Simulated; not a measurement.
## Charge state +1 of Cl_O in HfO2 (P2_1/c)

Aim: the structure, spin and electronic states of Cl_O in HfO2 (P2_1/c) with charge +1. The model is a cell of 96 host atoms with 1 O taken out and 1 Cl put in.

Method: plane-wave PAW DFT, r2SCAN; relaxation and single points of a defect supercell at fixed charge in a uniform background.

### Step 1. Starting point

The cell holds 96 atoms: 32 Hf, 63 O and 1 Cl. Its edges and angles: a = 10.229 Å, b = 10.363 Å, c = 10.593 Å, α = 90.0°, β = 99.5°, γ = 90.0°. It derives from HfO2 (space group P2_1/c). Nearest the centre at fractional (0.724, 0.371, 0.489): Cl53 at 0.00 Å, Hf49 at 2.14 Å, Hf50 at 2.16 Å, Hf88 at 2.24 Å, Hf63 at 2.25 Å, O70 at 2.53 Å, O67 at 2.57 Å, O68 at 2.65 Å. The cell carries charge +1.

Screening for the image-charge correction: ε∞ = principal values (4.68, 5.06, 5.10), ε0 = principal values (15.30, 19.46, 21.76), computed on the host (DFPT, PBEsol, on the r2SCAN cell), and a cell off the functional's own equilibrium shifts the ionic part.

The cell's shortest repeat is 10.2 Å.

### Step 2. Relaxation, r2SCAN

Each atom starts 0.05 Å or so off its site in a random direction. Forces are taken at one point at (¼, ¼, ¼). The cell holds 1 electron fewer than the neutral one, with a uniform background that keeps it neutral on the whole.

Contents of qp1.relax/input.yaml:

```yaml
crystal:
  lattice:
    - [5.11472524, 0.0, 0.00439096]
    - [0.0, 5.18131434, 0.0]
    - [-0.8752188, 0.0, 5.22383757]
  atoms:
    - { symbol: Hf, position: [0.27617734, 0.45817284, 0.70826142] }
    - { symbol: Hf, position: [0.72382266, 0.95817284, 0.79173858] }
    - { symbol: Hf, position: [0.72382266, 0.54182716, 0.29173858] }
    - { symbol: Hf, position: [0.27617734, 0.04182716, 0.20826142] }
    - { symbol: O, position: [0.44799697, 0.74237157, 0.97842192] }
    - { symbol: O, position: [0.55200303, 0.24237157, 0.52157808] }
    - { symbol: O, position: [0.55200303, 0.25762843, 0.02157808] }
    - { symbol: O, position: [0.44799697, 0.75762843, 0.47842192] }
    - { symbol: O, position: [0.06994267, 0.33347536, 0.34426322] }
    - { symbol: O, position: [0.93005733, 0.83347536, 0.15573678] }
    - { symbol: O, position: [0.93005733, 0.66652464, 0.65573678] }
    - { symbol: O, position: [0.06994267, 0.16652464, 0.84426322] }
  supercell: [2, 2, 2]
  defects: [{ substitution: { at: 52, symbol: Cl } }]
total_charge: 1
basis:
  ecutwfc: 500
  xc_grid: 2
hamiltonian:
  xc: r2scan
  pseudopotentials: { kind: paw, paw: { folder: soft_1 } }
kpoints:
  mp_grid: { grid: [1, 1, 1], shift: [0.25, 0.25, 0.25] }
scf:
  occupations: { method: fixed }
  max_iter: 80
output:
  forces: true
  charged_corrections:
    epsilon: [[5.04, 0.0, 0.14], [0.0, 5.06, 0.0], [0.14, 0.0, 4.74]]
    static_epsilon: [[21.35, 0.0, 1.58], [0.0, 19.46, 0.0], [1.58, 0.0, 15.71]]
relax:
  f_tol: 0.02
  max_steps: 80
  random_displacement: { amplitude: 0.05, seed: 3377 }
checkpoint:
  write: "../qp1.relax.run"
  compress: false
  write_wavefunctions: true
  write_every: 100000
```

Launch:

```sh
> dft run input.yaml --threads 32 --pin off --max-ram 56524MiB --backend cuda --events-out ev --progress --plain --runs-dir out --max-vram 78GiB
```

Output:

```text
Engine: dft, aarch64-unknown-linux-gnu
[...]
Pseudopotential: Hf, paw, valence charge 26, recommended cutoff 500 eV (meta_gga), soft_1/Hf.paw
Pseudopotential: O, paw, valence charge 6, recommended cutoff 500 eV (meta_gga), soft_1/O.paw
Pseudopotential: Cl, paw, valence charge 7, recommended cutoff 500 eV (meta_gga), soft_1/Cl.paw
Functional definition: r2SCAN
[...]
Crystal: 96 atoms, lattice volume = 1107.655 Å³
Basis set: ecut = 500 eV, 28081 PW (Γ), exchange–correlation on 150×160×160 points (8 copies of the dense FFT grid, shifted against one another)
Bands: 730, of which v1, the nominal top of the filled ones, is band 608 counted from 1 (607 counted from 0)
[...]
SCF iter   1: F=—  HF=-540603.741147 eV  |F-HF|=—  |Δ(HF+E_count)|=         —  Δρ=9.32e-2  dr2=7.87e1  dr2_τ=5.23e0  ethr=3.10e-3  ⟨swp⟩=5.0  Hψ=2146  notcnv=0  defer=120
[...]
SCF iter   2: F=—  HF=-540592.271540 eV  |F-HF|=—  |Δ(HF+E_count)|=    1.15e1  Δρ=4.58e-2  dr2=2.11e1  dr2_τ=1.40e0  ethr=3.10e-3  ⟨swp⟩=3.0  Hψ=1427  notcnv=0  defer=119
[...]
SCF 1 converged in 11 iterations: F = -540589.440927 eV  dr2 = 1.12e-6
[...]
relax step   1: F+E_penalty+E_count = -540589.44092737 eV  Δ(F+E_penalty+E_count) = +0.000e0 eV  max|allowed force component| = 8.890e0 eV/Å  Δτ_max = 0.0000 Å  (11 SCF iters, dr2 threshold 1.00e-5 eV [...]
[...]
SCF iter   2: F=—  HF=-540595.398378 eV  |F-HF|=—  |Δ(HF+E_count)|=    1.75e0  Δρ=7.80e-3  dr2=3.47e-1  dr2_τ=3.09e-2  ethr=1.67e-4  ⟨swp⟩=4.0  Hψ=1228  notcnv=0  defer=120
[...]
SCF iter   7: F=-540595.339193 eV  HF=-540595.339195 eV  |F-HF|=1.74e-6  |Δ(HF+E_count)|=   4.19e-5  Δρ=5.97e-5  dr2=4.09e-5  dr2_τ=3.81e-6  ethr=8.22e-9  ⟨swp⟩=3.0  Hψ=2463  notcnv=0
SCF 2 converged in 7 iterations: F = -540595.339193 eV  dr2 = 4.09e-5
[...]
SCF 8 converged in 2 iterations: F = -540596.926276 eV  dr2 = 1.57e-8
[...]
```

Elapsed: 9.7 s, on 1 × NVIDIA GB200 with 32 threads of Arm Neoverse V2, shared host; peak memory 2.5 GiB.

Relaxation path:

| step | energy less that of the first step (eV) | largest force component (eV/Å) |
| --- | --- | --- |
| 1 | 0.0000 | 8.8896 |
| 2 | -5.8983 | 1.8461 |
| 3 | -7.3674 | 0.8466 |
| 4 | -7.4701 | 0.2923 |
| 5 | -7.4807 | 0.1086 |
| 6 | -7.4853 | 0.0199 |
| 7 | -7.4853 | 0.0199 |

The atoms that moved most (Å, from the sites as typed, ahead of the random displacement, the mean shift of all atoms taken out):

| atom | dx | dy | dz | length |
| --- | --- | --- | --- | --- |
| Hf49 | -0.081 | -0.218 | -0.249 | 0.341 |
| Cl53 | -0.271 | -0.051 | 0.000 | 0.275 |
| Hf88 | -0.109 | 0.185 | 0.161 | 0.268 |
| Hf63 | 0.086 | -0.063 | 0.119 | 0.160 |
| O57 | -0.055 | -0.065 | -0.134 | 0.159 |
| Hf50 | 0.136 | 0.046 | -0.057 | 0.155 |
| O93 | -0.045 | 0.135 | 0.057 | 0.153 |
| O22 | -0.060 | 0.096 | 0.079 | 0.138 |

The largest force component ends at 0.0199 eV/Å, within the tolerance of 0.02 eV/Å. The energy fell by 7.49 eV, counted from the randomly displaced start.

Neighbours of Cl53 at the end:

| atom | distance (Å) |
| --- | --- |
| Hf49 | 2.378 |
| Hf88 | 2.426 |
| Hf63 | 2.534 |
| Hf50 | 2.542 |
| O67 | 2.633 |
| O68 | 2.669 |
| O56 | 2.743 |
| O70 | 2.755 |
| O11 | 2.756 |
| O91 | 2.813 |

### Step 3. Levels and charges at this geometry

The relaxed structure is kept and the sampling changed to a 2×2×2 shifted mesh. This run also reports how far each state near the gap is spread.

The sampling is now a 2×2×2 shifted mesh.

Contents of qp1.point/input.yaml:

```yaml
crystal:
  checkpoint: "../qp1.relax.run"
  host: checkpoint
total_charge: 1
basis:
  ecutwfc: 500
  xc_grid: 2
hamiltonian:
  xc: r2scan
  pseudopotentials: { kind: paw, paw: { folder: soft_1 } }
kpoints:
  mp_grid: { grid: [2, 2, 2], shift: [0.5, 0.5, 0.5] }
scf:
  occupations: { method: fermi_dirac, width: 0.01 }
  max_iter: 80
output:
  forces: true
  eigenvalues: true
  charged_corrections:
    epsilon: [[5.04, 0.0, 0.14], [0.0, 5.06, 0.0], [0.14, 0.0, 4.74]]
    static_epsilon: [[21.35, 0.0, 1.58], [0.0, 19.46, 0.0], [1.58, 0.0, 15.71]]
    defect_position: [0.723998, 0.371186, 0.489211]
  eigenstates: { localisation: true }
  populations: true
  band_densities: [{ bands: [v1, v1] }, { bands: [c1, c1] }]
  write_density: true
  write_potential: true
  volumetric_format: npy
  elf: true
checkpoint:
  read: "../qp1.relax.run"
  write: "../qp1.point.run"
  compress: false
  write_wavefunctions: false
  write_every: 100000
```

Output:

```text
crystal.checkpoint: the structure is that of <dir>, a `relax` run, at its step 7: its result, under r2scan at a charge of 1 e; 96 atoms read, 0 with a starting moment; crystal.structure_sha256 for thi [...]
[...]
Crystal: 96 atoms, lattice volume = 1107.655 Å³
Basis set: ecut = 500 eV, 28081 PW (Γ), exchange–correlation on 150×160×160 points (8 copies of the dense FFT grid, shifted against one another)
Bands: 730, of which v1, the nominal top of the filled ones, is band 608 counted from 1 (607 counted from 0)
[...]
SCF iter   3: F=—  HF=-540596.918809 eV  |F-HF|=—  |Δ(HF+E_count)|=   1.39e-7  Δρ=5.71e-6  dr2=3.00e-7  dr2_τ=4.15e-8  ethr=1.87e-10  ⟨swp⟩=2.0  Hψ=4646  notcnv=0
SCF iter   4: F=-540596.918809 eV  HF=-540596.918809 eV  |F-HF|=4.42e-9  |Δ(HF+E_count)|=   4.19e-9  Δρ=1.78e-6  dr2=2.32e-8  dr2_τ=1.92e-9  ethr=8.22e-12  ⟨swp⟩=12.0  Hψ=32008  notcnv=0
SCF 1 converged in 4 iterations: F = -540596.918809 eV  dr2 = 2.32e-8
[...]
SCF converged after 4 iterations
Free energy (F): -540596.918809 eV
[...]
Fermi energy:    14.987768 eV
[...]
--- Löwdin populations: 96 sites ---
[...]
spilling = 0.002697 (of n_electrons = 1216.000000)
--- Band densities, each state counted as filled ---
[...]
```

It took 6.4 s on 1 × NVIDIA GB200 with 32 threads; peak memory 3.8 GiB.

Under r2SCAN at a 2×2×2 shifted mesh the largest force component on this structure is 0.02 eV/Å.

From eigenstates.tsv, first k-point; energies on the run's zero. The participation number counts the atoms that a state is spread over, of 96; bands count from 0.

| spin | band | energy (eV) | occupation | participation | largest share on | share |
| --- | --- | --- | --- | --- | --- | --- |
| both | 602 | 12.249 | 2.00 | 47.1 | O95 | 0.04 |
| both | 603 | 12.281 | 2.00 | 46.4 | O45 | 0.05 |
| both | 604 | 12.365 | 2.00 | 49.8 | O67 | 0.04 |
| both | 605 | 12.392 | 2.00 | 36.4 | O35 | 0.06 |
| both | 606 | 12.554 | 2.00 | 36.1 | O95 | 0.04 |
| both | 607 | 12.590 | 2.00 | 38.9 | O35 | 0.04 |
| both | 608 | 17.417 | 0.00 | 45.4 | Hf50 | 0.07 |
| both | 609 | 17.513 | 0.00 | 63.1 | Hf49 | 0.03 |
| both | 610 | 17.594 | 0.00 | 44.3 | Hf49 | 0.09 |
| both | 611 | 17.741 | 0.00 | 50.5 | Hf50 | 0.05 |
| both | 612 | 17.810 | 0.00 | 55.5 | Hf50 | 0.06 |

Under r2SCAN at the first k-point of a 2×2×2 shifted mesh, the highest filled state is spread over 39 of 96 atoms, and the lowest empty one, 4.83 eV above it, is spread over 45 of 96 atoms.

From the caveats of place-levels on the r2SCAN run of this state at a 2×2×2 shifted mesh, each cut to its opening words:

- charge +1: it parts from the run at its places by a charge that spreads by about 3.7 Å along one vector (1.8 Å or more is wide), by its potential at epsilon [[5.04, 0, [...]
- charge +1: its alignment with the host at atomic sites is doubtful: the mean over the far sites moves by +0.0612 eV from their farther parts to their nearer, more than [...]
- charge +1: its displacements don't fall off away from the defect: farther atoms stand 0.024 Å off the host's places

### Step 4. What came out

* charge: +1
* total moment: none, the run has no spin polarisation
* energy gained in the first finished relaxation of this state as set up: 7.49 eV, from the randomly displaced start
* largest displacement from the ideal sites: 0.34 Å
* neighbours of Cl53: Hf 2.38, Hf 2.43, Hf 2.53, Hf 2.54, O 2.63, O 2.67 Å
* move of Cl53 off its site: 0.28 Å
* highest filled state at the first k-point: spread over 39 of 96 atoms
* lowest empty state at the first k-point: 4.83 eV above it, spread over 45 of 96 atoms

What this shows: At charge +1 the cell relaxes by 7.49 eV from its start (a figure that depends in part on that start) in its first finished relaxation; after the last one (r2SCAN) atoms stand up to 0.34 Å from the ideal sites; at the first k-point the highest filled state is spread over 39 of 96 atoms and the lowest empty one lies 4.83 eV above it. place-levels (r2SCAN) holds charge +1 at 0 μB, and puts (+1/0) at 4.55 eV above the valence top, with a gap of 4.60 eV. The energy fell by 7.485 eV from the randomly displaced start; against the sites as typed, Hf49 ends farthest off, by 0.34 Å, once the mean shift is taken out. Against a neutral run at the same places, place-levels reads the difference in charge as wide (3.65 Å where it is widest against the cell, wide from 1.79 Å); the carrier so read can be that of either run. Limits: r2SCAN makes the gap too small and tends to spread out bound carriers; spin–orbit coupling, which can matter with heavy atoms, is left out.

[Logs are printed without paths, hosts, clocks, repeated set-up lines and the standing remarks that a program may print on its own settings, such as how far it seeks lower states.]

[Hosts, paths, dates, database ids (printed as entryN), source tags and the programs' standing remarks are cut or masked in the printed files.]

[A defect's name tells the site on which it was built; relaxed atoms can leave that site.]

[For some hosts the program warned that the k-mesh of the response run may be too coarse for force constants and the static dielectric constant; such warnings are not shown here.]
